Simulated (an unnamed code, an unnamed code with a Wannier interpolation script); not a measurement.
An input for the unnamed code (MgF2 (Sellaite)):

```yaml
crystal:
  lattice:
    - [4.625, 0.0, 0.0]
    - [0.0, 4.625, 0.0]
    - [0.0, 0.0, 3.052]
  atoms:
    - { symbol: Mg, position: [0.0, 0.0, 0.0] }
    - { symbol: Mg, position: [0.5, 0.5, 0.5] }
    - { symbol: F, position: [0.303, 0.303, 0.0] }
    - { symbol: F, position: [0.197, 0.803, 0.5] }
    - { symbol: F, position: [0.697, 0.697, 0.0] }
    - { symbol: F, position: [0.803, 0.197, 0.5] }
kpoints:
  mp_grid: { grid: [2, 2, 3] }
hamiltonian:
  xc: pbe
scf:
  occupations: { method: fixed }
gw:
  n_empty_bands: 272
  ecut_chi: 150.0
  qp_bands: [v12, c2]
  screening: { model: contour_deformation }
```

```sh
dft run input.yaml --threads 3 --pin off --max-ram 92160MiB --backend cuda --events-out ev --progress --plain --runs-dir out --devices 1 --max-vram 13GiB
```

How long will it take on 1 × NVIDIA H100 80GB HBM3 (shared by 6 runs) with 3 threads of AMD EPYC 7R13 (Zen 3), shared host, and how much memory?

It took 15 s; on shared hardware allow 7.7 s to 31 s. Peak host memory was 1.1 GiB. The sizes that set the cost: 1259 plane waves a state, 6 irreducible k points, 296 bands summed, 267 plane waves in the screening and 6 SCF cycles.

The screening grows as filled bands × empty bands × pairs of k points, times the square of the screening basis for the matrix.

[Paths, hosts, dates, memory and timing lines, banners, echoed tables and standing remarks are left out of the program output.]

[Logs are printed without paths, hosts, clocks, repeated set-up lines and the standing remarks that a program may print on its own settings, such as how far it seeks lower states.]

[Runs of the session that timed out or met a known fault of the program may be left out.]

[Hosts, paths, dates, database ids (printed as entryN), source tags and the programs' standing remarks are cut or masked in the printed files.]
